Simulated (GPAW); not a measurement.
# BaF2 (Frankdicksonite): G0W0 on several meshes in GPAW

Aim: the GW shift of BaF2 (Frankdicksonite) against the k mesh.

Program: GPAW 26.7.0. Level of theory: PBE and many-body steps on it, plane waves. Results are calculated unless marked as measured.

Report form: the programs' logs are mostly left out.

### Step 1. Starting point

It takes space group Fm-3m (No. 225, cubic). The conventional cell has a = 6.200 Å, b = 6.200 Å, c = 6.200 Å, α = 90.00°, β = 90.00°, γ = 90.00°. Nearest to Ba lie 8 F at 2.68 Å. Nearest to F lie 4 Ba at 2.68 Å. Farther neighbours and most contacts between anions are not listed.

Coordinates:

```
Ba F
1.0
     0.00000    3.10005    3.10005
     3.10005    0.00000    3.10005
     3.10005    3.10005    0.00000
Ba F
1 2
Direct
  0.00000 0.00000 0.00000
  0.25000 0.25000 0.25000
  0.75000 0.75000 0.75000
```

The cell and positions come from the Crystallography Open Database and are kept as given unless a step says otherwise. Spin-orbit coupling is left out unless a step names it.

### Step 2. Empty states on the mesh, 4×4×4 mesh, 713 bands

This step: GPAW 26.7.0; DFT, PBE, plane waves, PAW.

The sums over transitions need many empty states on a uniform mesh; this step solves for them.

File run.py:

```python
import json
import numpy as np
from gpaw.mpi import world
from gpaw import GPAW

calc = GPAW('gs.gpw').fixed_density(kpts={'size': (4, 4, 4), 'gamma': True},
    parallel={'domain': 1, 'band': 1},
    txt='nscf.txt')
calc.diagonalize_full_hamiltonian(nbands=713)
calc.write('full.gpw', mode='all')
res = {}
kpts = calc.get_ibz_k_points()
res['kpts'] = kpts
res['eigenvalues'] = [calc.get_eigenvalues(kpt=k) for k in range(len(kpts))]
res['n_electrons'] = calc.get_number_of_electrons()

if world.rank == 0:
    with open('result.json', 'w') as f:
        json.dump(res, f, default=lambda x: x.tolist())
```

Command:

```bash
$ mpirun -n 4 gpaw python run.py
```

It took 17 s on 4 MPI ranks of Intel Xeon Platinum 8488C (Sapphire Rapids), shared host; peak memory 2.1 GiB; 68 s of CPU time.

Numbers from this step:

```
gap                                                           : 6.783 eV
k of the valence top                                          : 0.5, 0.25, 0.25
k of the conduction bottom                                    : 0, 0, 0
least direct gap                                              : 6.865 eV
k points computed                                             : 8
lowest point of the top converged band, above the valence top : 291.5863 eV
```

On this mesh the gap is 6.783 eV.

### Step 3. 4×4×4

Now the one-shot GW correction: screening in the RPA, then the self-energy of the levels asked for.

This step: G0W0 on PBE, plane waves, PAW.

File run.py:

```python
import json
import numpy as np
from gpaw.mpi import world
from gpaw.response.g0w0 import G0W0

gw = G0W0('full.gpw',
    filename='gw',
    kpts=[0, 4],
    bands=(10, 14),
    ecut=90,
    nbands=115,
    integrate_gamma='WS',
    ppa=True)
gw.calculate()
res = {mode: {k: v for k, v in r.items() if k != 'sigma_eskwn'}
       for mode, r in gw.all_results.items()}

if world.rank == 0:
    with open('result.json', 'w') as f:
        json.dump(res, f, default=lambda x: x.tolist())
```

Command:

```bash
$ mpirun -n 4 gpaw python run.py
```

It took 29 s on 4 MPI ranks; peak memory 1.5 GiB.

This step gave:

* G0W0 gap on the points computed: 9.353 eV
* least direct G0W0 gap on the computed points: 9.473 eV
* Z at the valence top: 0.7973
* Z at the conduction bottom: 0.8922
* starting gap on the mesh: 6.783 eV
* k of the valence top: 0.5, 0.25, 0.25
* k of the conduction bottom: 0, 0, 0

The gap on the mesh goes from 6.78 eV to 9.35 eV, a correction of +2.57 eV.

### Step 4. Empty states on the mesh, 6×6×6 mesh, 125 bands

This step: DFT, PBE, plane waves, PAW.

File run.py:

```python
import json
import numpy as np
from gpaw.mpi import world
from gpaw import GPAW

calc = GPAW('gs.gpw').fixed_density(kpts={'size': (6, 6, 6), 'gamma': True},
    nbands=145,
    convergence={'bands': 125},
    txt='nscf.txt')
calc.write('full.gpw', mode='all')
res = {}
kpts = calc.get_ibz_k_points()
res['kpts'] = kpts
res['eigenvalues'] = [calc.get_eigenvalues(kpt=k) for k in range(len(kpts))]
res['n_electrons'] = calc.get_number_of_electrons()

if world.rank == 0:
    with open('result.json', 'w') as f:
        json.dump(res, f, default=lambda x: x.tolist())
```

Command:

```bash
$ mpirun -n 4 gpaw python run.py
```

It took 24 s on 4 MPI ranks; peak memory 0.84 GiB.

This step gave:

```yaml
gap: 6.797 eV
k_of_the_valence_top: 0.3333, 0.1667, 0.1667
k_of_the_conduction_bottom: 0, 0, 0
least_direct_gap: 6.865 eV
k_points_computed: 16
lowest_point_of_the_top_converged_band_above_the_valence_top: 83.5014 eV
```

On this mesh the gap is 6.797 eV.

### Step 5. 6×6×6

This step: G0W0 on PBE, plane waves, PAW.

File run.py:

```python
import json
import numpy as np
from gpaw.mpi import world
from gpaw.response.g0w0 import G0W0

gw = G0W0('full.gpw',
    filename='gw',
    kpts=[0, 3],
    bands=(10, 14),
    ecut=90,
    nbands=115,
    integrate_gamma='WS',
    ppa=True)
gw.calculate()
res = {mode: {k: v for k, v in r.items() if k != 'sigma_eskwn'}
       for mode, r in gw.all_results.items()}

if world.rank == 0:
    with open('result.json', 'w') as f:
        json.dump(res, f, default=lambda x: x.tolist())
```

Command:

```bash
$ mpirun -n 4 gpaw python run.py
```

Run time: 2 min. Hardware: 4 MPI ranks; peak memory 1.9 GiB.

Numbers from this step:

| Property | Result |
| --- | --- |
| G0W0 gap on the points computed | 9.374 eV |
| least direct G0W0 gap on the computed points | 9.467 eV |
| Z at the valence top | 0.7973 |
| Z at the conduction bottom | 0.8920 |
| starting gap on the mesh | 6.797 eV |
| k of the valence top | 0.3333, 0.1667, 0.1667 |
| k of the conduction bottom | 0, 0, 0 |

Against G0W0 in GPAW (4×4×4 mesh, 115 bands, screening to 90 eV, Godby-Needs plasmon pole), the gap moves by +0.021 eV.

### Step 6. The runs together

Times are wall times on 4 MPI ranks of Intel Xeon Platinum 8488C (Sapphire Rapids), shared host, good to a factor of about two.

```csv
run,mesh,bands,screening cutoff (eV),DFT gap (eV),gap on the mesh (eV),direct (eV),time
4×4×4,4×4×4,115,90,6.783,9.353,9.473,29 s
6×6×6,6×6×6,115,90,6.797,9.374,9.467,2 min
```

### Step 7. Results

```yaml
4x4x4: 9.353 eV
6x6x6: 9.374 eV
known_limits: not at the basis limit; no spin-orbit coupling
```

In words: 6×6×6: +0.021 eV against 4×4×4, +0.015 eV of it in the start. Bands and cutoff are finite, so the gap is not at the basis limit. The miss can reach some tenths of an eV and take either sign; the mesh is an error of its own. These stock PAW sets were not made for GW. In the G0W0 runs levels were corrected at 2 k points alone, so a gap called «on the mesh» is the least over those, and an edge elsewhere would be missed. The many-body steps are scalar-relativistic: spin-orbit coupling is not in them.

[Paths, hosts, dates, memory and timing lines, banners, echoed tables and standing remarks are left out of the program output.]

[Logs are printed without paths, hosts, clocks, repeated set-up lines and the standing remarks that a program may print on its own settings, such as how far it seeks lower states.]

[Runs of the session that timed out or met a known fault of the program may be left out.]

[Hosts, paths, dates, database ids (printed as entryN), source tags and the programs' standing remarks are cut or masked in the printed files.]
